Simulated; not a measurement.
**Vibrations at H_i in LaNbO4 (C2/c)**

Aim: the vibrational modes that H_i brings to LaNbO4 (C2/c) at charge +1. Model: a cell of 96 host atoms with 1 H put in, relaxed beforehand.

Method: plane-wave PAW DFT, LDA; finite-displacement force constants among the atoms nearest to a defect, the others at rest.

### 1. Set-up

The cell holds 97 atoms: 16 La, 16 Nb, 64 O and 1 H. Cell: a = 12.368 Å, b = 11.056 Å, c = 13.348 Å, α = 67.8°, β = 51.1°, γ = 87.8°. It derives from LaNbO4 (space group C2/c). Nearest the centre at fractional (0.700, 0.525, 0.450): H97 at 1.66 Å, O88 at 2.02 Å, O35 at 2.16 Å, O27 at 2.21 Å, O79 at 2.25 Å, O95 at 2.32 Å, O44 at 2.46 Å, La55 at 2.55 Å. The cell carries charge +1.

The cell's shortest repeat is 11.1 Å.

### 2. Vibrational modes, charge +1

Forces under small displacements give the force constants. A mode that lives on the defect needs only the atoms around it, at up to six displacements each.

The 7 atoms nearest to the defect's light atom are displaced in turn, the others stay at rest.

Input file phon.qp1/input.yaml:

```yaml
crystal:
  lattice:
    - [-3.29968589, 11.26675315, 3.89011596]
    - [7.7159222, 0.0, 7.91883789]
    - [7.15764699, 11.26675315, 0.06930298]
  atoms:
    - { symbol: La, position: [0.05947142326, 0.3439384585, 0.30765315868] }
    - { symbol: La, position: [0.05762201428, 0.34445501117, 0.80909125675] }
[... 3 atom lines left out ...]
    - { symbol: La, position: [0.43663288455, 0.40190560646, 0.69106916164] }
[... 4 atom lines left out ...]
    - { symbol: Nb, position: [0.82540454414, 0.46208925655, 0.07497722155] }
    - { symbol: Nb, position: [0.84371313519, 0.45373657684, 0.57399457941] }
[... 2 atom lines left out ...]
    - { symbol: Nb, position: [0.67264172423, 0.28744035439, 0.42440165677] }
[... 4 atom lines left out ...]
    - { symbol: O, position: [0.75100689606, 0.26990925183, 0.718279266] }
[... 1 atom line left out ...]
    - { symbol: O, position: [0.46608963434, 0.36443138574, 0.50189209892] }
[... 3 atom lines left out ...]
    - { symbol: O, position: [0.24673510337, 0.22404406811, 0.78245618361] }
    - { symbol: O, position: [0.74691704429, 0.47492919166, 0.28367212621] }
    - { symbol: O, position: [0.75004111134, 0.47176789438, 0.77454574477] }
[... 2 atom lines left out ...]
    - { symbol: O, position: [0.53072522711, 0.13446841555, 0.49803711656] }
[... 2 atom lines left out ...]
    - { symbol: O, position: [0.39220659729, 0.22511476423, 0.90131575331] }
    - { symbol: O, position: [0.89180582698, 0.47244372288, 0.40625516865] }
[... 8 atom lines left out ...]
    - { symbol: O, position: [0.60706878078, 0.27618531693, 0.59692315189] }
[... 1 atom line left out ...]
    - { symbol: O, position: [0.3471689438, 0.49599986277, 0.85654662124] }
    - { symbol: O, position: [0.84561940002, 0.2460240987, 0.35896911073] }
[... 3 atom lines left out ...]
    - { symbol: La, position: [0.55937608579, 0.59504958031, 0.30851898962] }
    - { symbol: La, position: [0.55738768268, 0.59619027127, 0.81006689057] }
[... 2 atom lines left out ...]
    - { symbol: La, position: [0.93901655726, 0.65398575183, 0.19103128941] }
[... 2 atom lines left out ...]
    - { symbol: Nb, position: [0.32322065889, 0.70997644842, 0.57608316844] }
[... 4 atom lines left out ...]
    - { symbol: Nb, position: [0.66477505919, 0.79260565106, 0.42337755497] }
[... 2 atom lines left out ...]
    - { symbol: O, position: [0.24962048636, 0.52380077465, 0.71754617968] }
    - { symbol: O, position: [0.74872387127, 0.77689352309, 0.22035548907] }
[... 3 atom lines left out ...]
    - { symbol: O, position: [0.96675166751, 0.61473856889, 0.00229270646] }
    - { symbol: O, position: [0.97394437858, 0.61548892444, 0.49924067978] }
[... 2 atom lines left out ...]
    - { symbol: O, position: [0.7478983505, 0.97809950489, 0.27987627373] }
[... 2 atom lines left out ...]
    - { symbol: O, position: [0.02974280014, 0.88318366162, 0.99940932508] }
    - { symbol: O, position: [0.52791863655, 0.63394527245, 0.49945813721] }
[... 5 atom lines left out ...]
    - { symbol: O, position: [0.15049535394, 0.75228544505, 0.14400881803] }
[... 1 atom line left out ...]
    - { symbol: O, position: [0.65301009934, 0.50410178939, 0.14057109807] }
    - { symbol: O, position: [0.66941062265, 0.51880445266, 0.62023404301] }
    - { symbol: O, position: [0.10844488286, 0.52654583822, 0.09614971722] }
[... 2 atom lines left out ...]
    - { symbol: O, position: [0.60451001763, 0.77514935388, 0.59647379653] }
[... 2 atom lines left out ...]
    - { symbol: O, position: [0.83007654709, 0.73250614171, 0.37464509085] }
[... 1 atom line left out ...]
    - { symbol: H, position: [0.72717473457, 0.60323463483, 0.52087073012] }
  host:
    repeats: [1, 2, 1]
    atoms:
      - { symbol: La, position: [0.0592742, 0.6907258, 0.3092742] }
      - { symbol: La, position: [0.0592742, 0.6907258, 0.8092742] }
      # ... 46 more atoms of the perfect host
total_charge: 1
basis:
  ecutwfc: 420
  xc_grid: 2
hamiltonian:
  xc: lda
kpoints:
  mp_grid: { grid: [1, 1, 1] }
scf:
  occupations: { method: fermi_dirac, width: 0.01 }
  max_iter: 80
output: {}
checkpoint:
  read: "../qp1.relax_smeared.run"
  write: "../phon.qp1.run"
  compress: false
  write_wavefunctions: false
  write_every: 100000
phonons:
  supercell: [1, 1, 1]
  displaced_sites: [11, 34, 62, 87, 91, 94, 96]
```

Started as:

```console
> dft run input.yaml --threads 4 --pin off --max-ram 7536MiB --backend cpu --events-out ev --progress --plain --runs-dir out
```

Numbers of over 12 decimals in the logs are rounded to 6 here.

Output:

```text
[... repeated set-up lines and file paths are left out, and long positions are rounded to six places ...]
Engine: dft, x86_64-unknown-linux-gnu
Pseudopotentials: kind: paw
Pseudopotential: La, paw, valence charge 11, recommended cutoff 420 eV (normal), La.paw
Pseudopotential: Nb, paw, valence charge 13, recommended cutoff 420 eV (normal), Nb.paw
Pseudopotential: O, paw, valence charge 6, recommended cutoff 420 eV (normal), O.paw
Pseudopotential: H, paw, valence charge 1, recommended cutoff 420 eV (normal), H.paw
Functional definition: SPW92
  exchange = slater_x
  correlation = pw_c
Crystal: 97 atoms, lattice volume = 1265.155 Å³
Basis set: ecut = 420 eV, 24725 PW (Γ), exchange–correlation on 180×150×180 points (8 copies of the dense FFT grid, shifted against one another)
Bands: 481, of which v1, the nominal top of the filled ones, is band 384 counted from 1 (383 counted from 0)
Symmetry: 1 space group operations
k-points: 1
Non-local potential: La, projectors of the file, l = 0: 3, l = 1: 2, l = 2: 2, l = 3: 3
Non-local potential: Nb, projectors of the file, l = 0: 3, l = 1: 2, l = 2: 2, l = 3: 1
Non-local potential: O, projectors of the file, l = 0: 2, l = 1: 2, l = 2: 1
Non-local potential: H, projectors of the file, l = 0: 2, l = 1: 1
PAW form: soft (Blöchl's): semilocal exchange-correlation on the pseudo side does not see the compensation charge
PAW frozen core: La, regenerated for the run's functional, and the local potential with it (the file was generated under x = pbe(κ = 0.804, μ = 0.219515), c = pbe(β = 0.066725))
PAW frozen core: Nb, regenerated for the run's functional, and the local potential with it (the file was generated under x = pbe(κ = 0.804, μ = 0.219515), c = pbe(β = 0.066725))
PAW frozen core: O, regenerated for the run's functional, and the local potential with it (the file was generated under x = pbe(κ = 0.804, μ = 0.219515), c = pbe(β = 0.066725))
PAW one-centre angular grid: La, 590 points (default); XC on 64 Gauss nodes
PAW one-centre angular grid: Nb, 590 points (default); XC on 64 Gauss nodes
PAW one-centre angular grid: O, 110 points (default); XC on 64 Gauss nodes
PAW one-centre angular grid: H, 110 points (default); XC on 64 Gauss nodes
Initial density: read from a saved state, or passed on in memory by an earlier SCF of this step, an earlier step, the calling program or the single point that the run made first
Initial wavefunctions: those read from a saved state, or passed on in memory by an earlier step or the calling program
Functional: x = slater, c = lda
iter 1 solved again at ethr=7.58e-12 eV; its pass at ethr=3.10e-3 eV (dr2=5.82e-8 eV) is discarded
SCF iter   1: F=—  HF=-204011.434448 eV  |F-HF|=—  |Δ(HF+E_count)|=         —  Δρ=2.18e-6  dr2=5.84e-8  ethr=7.58e-12  ⟨swp⟩=4.0  Hψ=1349  notcnv=0
preconditioner: auto → Resta (q_TF=auto, 2.511 Å⁻¹)  ε∞=5.8  [insulator: Δε(μ)=3.507 eV  Ē_g=11.760 eV  σ=0.010 eV  W_gap=1.00  n_scr=342 (ndim 8)  ℏωp=25.7 eV  f_vac=0.024  D(μ)=0.00/eV (n_scr^D=0)  ε∞_Penn≈5.8]
SCF iter   2: F=—  HF=-204011.434448 eV  |F-HF|=—  |Δ(HF+E_count)|=   9.17e-9  Δρ=9.07e-7  dr2=1.25e-8  ethr=7.58e-12  ⟨swp⟩=2.0  Hψ=785  notcnv=0
SCF iter   3: F=—  HF=-204011.434448 eV  |F-HF|=—  |Δ(HF+E_count)|=   1.05e-9  Δρ=5.16e-7  dr2=5.09e-9  ethr=1.63e-12  ⟨swp⟩=2.0  Hψ=785  notcnv=0
SCF iter   4: F=—  HF=-204011.434448 eV  |F-HF|=—  |Δ(HF+E_count)|=  2.33e-10  Δρ=4.16e-7  dr2=2.10e-9  ethr=1.00e-12  ⟨swp⟩=2.0  Hψ=785  notcnv=0
SCF iter   5: F=-204011.434448 eV  HF=-204011.434448 eV  |F-HF|=1.46e-10  |Δ(HF+E_count)|=  2.04e-10  Δρ=6.42e-8  dr2=4.70e-11  ethr=1.00e-12  ⟨swp⟩=4.0  Hψ=2038  notcnv=0
SCF 1 converged in 5 iterations: F = -204011.434448 eV  dr2 = 4.70e-11
[...]
SCF 2 converged in 10 iterations: F = -204011.434392 eV  dr2 = 1.80e-12
[...]
SCF 3 converged in 5 iterations: F = -204011.434397 eV  dr2 = 3.99e-12
[...]
SCF 9 converged in 6 iterations: F = -204011.434359 eV  dr2 = 5.20e-13
[...]
SCF 10 converged in 11 iterations: F = -204011.434346 eV  dr2 = 1.09e-12
[...]
SCF 11 converged in 6 iterations: F = -204011.434338 eV  dr2 = 1.44e-12
[...]
SCF 12 converged in 10 iterations: F = -204011.434333 eV  dr2 = 2.44e-12
[...]
SCF 13 converged in 6 iterations: F = -204011.434325 eV  dr2 = 8.22e-13
[...]
SCF 14 converged in 9 iterations: F = -204011.434395 eV  dr2 = 4.72e-12
[...]
SCF 39 converged in 5 iterations: F = -204011.434392 eV  dr2 = 5.13e-12
[...]
SCF 40 converged in 10 iterations: F = -204011.434397 eV  dr2 = 1.33e-12
[...]
SCF 41 converged in 5 iterations: F = -204011.434384 eV  dr2 = 3.35e-12
[...]
SCF 42 converged in 9 iterations: F = -204011.434434 eV  dr2 = 2.34e-12
[...]
SCF 43 converged in 4 iterations: F = -204011.434431 eV  dr2 = 4.40e-12
SCF converged after 5 iterations
Free energy (F): -204011.434448 eV
Harris-Foulkes:  -204011.434448 eV  (|F-HF|=1.46e-10)
Internal energy: -204011.434448 eV  (E = F + TS)
E sigma→0 (E₀):  -204011.434448 eV
Fermi energy:    11.146403 eV
--- Per-component energies (eV) ---
  E_band       = -2502.937154
  E_kinetic    = 20613.046291
  E_local      = -42807.479628  (includes V_loc(G=0)·N_el)
  E_nonlocal   = 6712.933077
  E_hartree    = 14973.260240
  E_xc         = -9680.585965
  E_vxc        = -11773.312598  (∫ρ·V_xc dr)
  E_paw        = -140751.089337  (= ΣΔE_a)
  E_vpaw       = -5194.804457  (= ΣTr[D̂ρ^β])
  E_aug_tail   = 0.159680  (compensation charges beyond the density's cutoff)
  E_ewald      = -53089.856353
  E_core_change = 18.177546  (= ΣΔE_core)
  E_smearing   = -0.000000  (= −TS)
  E_closure    = -0.000000  (closes the sum)
  E_deformation_potential = 19.751315  (in the stress; not in F)
  Σ components = -204011.434448   (vs F -204011.434448, Δ=0.00e0)
--- Forces (eV/Å), atoms counted from 1 ---
  atom   1  La    -0.00350842     0.00052481     0.00058231
  atom   2  La     0.00025750     0.00098282     0.00145937
  [... 3 atoms left out ...]
  atom   6  La    -0.00143024     0.00108716    -0.00312703
  [... 8 atoms left out ...]
  atom  15  Nb     0.00087570     0.00082479     0.00056352
  [... 11 atoms left out ...]
  atom  27  O     -0.00011239    -0.00146514     0.00047941
  [... 7 atoms left out ...]
  atom  35  O      0.00232194     0.00261397     0.00050902
  [... 8 atoms left out ...]
  atom  44  O      0.00118443    -0.00030273     0.00061354
  [... 10 atoms left out ...]
  atom  55  La    -0.00120308    -0.00101147    -0.00065837
  [... 23 atoms left out ...]
  atom  79  O      0.00303274    -0.00173259     0.00147141
  [... 8 atoms left out ...]
  atom  88  O     -0.00305495    -0.00001393     0.00988881
  [... 6 atoms left out ...]
  atom  95  O      0.00155242     0.00160225    -0.00215854
  [... 1 atom left out ...]
  atom  97  H      0.00134686     0.00426996    -0.00812777
  max |Σ_I F_I| component: 2.43e-6 eV/Å
--- Band table (eV) ---
  k-point 0: bands = ["-44.9278", "-44.6943", "-44.6811", "-44.6148", [... 473 left out ...] "14.9968", "14.9983", "15.0062", "15.0116"]
--- Phonons: 42 displaced members + reference (amplitude 0.0025 Å, Σ member SCF iterations 315) ---
  symmetry images taken by strict's conditions (phonons.symmetry_images: auto; settled by no image being taken that strict refuses)
  force constants formed among 7 of 97 sites (Nb 11, O 34, Nb 62, O 87, O 91, O 94, H 96); the other 90 at rest. The modes move the named sites alone.
  the frequencies, the zero-point energy and the sums are of the block with the acoustic sum rule laid on its rows. Row sums over every site: 1.8e-4 eV/Å² at the most
  transpose residual: 4.0e-4 eV/Å²
  largest component of a force at the reference: 9.9e-3 eV/Å on a named site, 7.1e-3 eV/Å on a site at rest
  frequencies among the named sites at Γ of the cell (cm⁻¹): 190.75 211.64 215.15 223.94 231.31 249.97 259.33 299.39 318.35 342.21 356.55 366.13 403.95 431.08 532.68 616.13 712.31 715.27 870.19 1197.34 2618.49
  unstable modes among the named sites: 0
  frequencies as built, with no sum rule (cm⁻¹): 190.75 211.64 215.15 223.94 231.31 249.98 259.33 299.39 318.35 342.21 356.55 366.13 403.95 431.08 532.68 616.13 712.30 715.26 870.18 1197.34 2618.49
  zero-point energy: 0.704364 eV/cell   skipped modes (ω ≤ 0): 0
  not written: the harmonic force-constant file, the file of eigenvectors (these modes' are written with the force constants), the density of states and the dispersion, which are of every site
```

The job ended after 5.4 min (4 threads of Intel Xeon Platinum 8488C (Sapphire Rapids), shared host; peak memory 2.2 GiB; 20 min of CPU time).

Frequencies (cm⁻¹): 191, 212, 215, 224, 231, 250, 259, 299, 318, 342, 357, 366, 404, 431, 533, 616, 712, 715, 870, 1197, 2618.

The highest modes, neighbours within 0.3 cm⁻¹ together, with the atoms that hold the largest share of the mass-weighted motion:

```
mode (cm⁻¹)  modes   mostly on  share
       2618      1         H97   0.94
       1197      1         H97   0.94
        870      1         H97   0.93
        715      1         O35   0.82
        712      1   3 O atoms   0.91
        616      1   2 O atoms   0.84
        533      1         O88   0.80
        431      1   4 O atoms   0.92
        404      1   4 O atoms   0.94
        366      1   4 O atoms   0.76
        357      1  2 Nb atoms   0.56
        342      1  2 Nb atoms   0.58
```

Displacements in the mode at 2618 cm⁻¹, the longest set to 1:

```
atom      x      y      z
 H97   0.17   0.57  -0.81
 O88  -0.02  -0.03   0.06
```

The same force constants with one atom's mass changed (harmonic; one of equivalent atoms and modes; a selection: the three modes with most weight on each atom were tried, and rows pass where the shift fits the atom's share). 0.113 u is the muon, whose zero-point motion makes the harmonic value poor.

```
atom  mass (u)  new mass (u)  mode (cm⁻¹)  with the new mass (cm⁻¹)  old over new
 H97     1.008         0.113         2618                      7587         0.345
 H97     1.008         0.113         1197                      3486         0.343
 H97     1.008         0.113          870                      2523         0.345
 H97     1.008         2.014         2618                      1912         1.370
 H97     1.008         2.014         1197                       874         1.370
 H97     1.008         2.014          870                       639         1.361
 H97     1.008         3.016         2618                      1611         1.626
 H97     1.008         3.016         1197                       746         1.604
 H97     1.008         3.016          870                       550         1.581
 O95    15.999        17.999          616                       592         1.041
 O88    15.999        17.999          533                       508         1.048
 O95    15.999        17.999          366                       362         1.012
 O88    15.999        17.999          299                       292         1.025
 O88    15.999        17.999          215                       212         1.012
```

### 3. Outcome

| Quantity | Value |
| --- | --- |
| atoms displaced | 7 |
| highest modes | 2618, 1197, 870, 715 cm⁻¹ |
| highest mode lies on | H97, share 0.94 |

The highest mode among the displaced atoms lies at 2618 cm⁻¹, with a share of 0.94 on H97. More than 3 % above the host's highest zone-centre mode (819 cm⁻¹, from a linear-response run of the host's unit cell, which may be at another functional or a lower cutoff, so it is good to some per cent) lie 2618 cm⁻¹ (H97), 1197 cm⁻¹ (H97), 870 cm⁻¹ (H97). A mode above the host's spectrum can't spread into the crystal, and holding atoms can only lower the highest mode, so that one is local unless the host has higher modes off the zone centre. In the relaxed cell the nearest neighbours of H97 are O88 at 1.03 Å, O95 at 1.55 Å and Nb12 at 2.35 Å. Deuterium moves the 2618 cm⁻¹ mode to 1912 cm⁻¹, a ratio of 1.370 against √2 = 1.414 for a hydrogen on a fixed wall. These values are harmonic: anharmonicity lowers a free stretch of hydrogen by some per cent, and for hydrogen in a short hydrogen bond or a bridge it is much larger. Limits: harmonic modes at zero temperature, the far atoms held, one cell of 97 atoms sampled at the zone centre, and LDA's own bond lengths, which move frequencies by a few per cent.

[Logs are printed without paths, hosts, clocks, repeated set-up lines and the standing remarks that a program may print on its own settings, such as how far it seeks lower states.]

[Hosts, paths, dates, database ids (printed as entryN), source tags and the programs' standing remarks are cut or masked in the printed files.]

[For some hosts the program warned that the k-mesh of the response run may be too coarse for force constants and the static dielectric constant; such warnings are not shown here.]
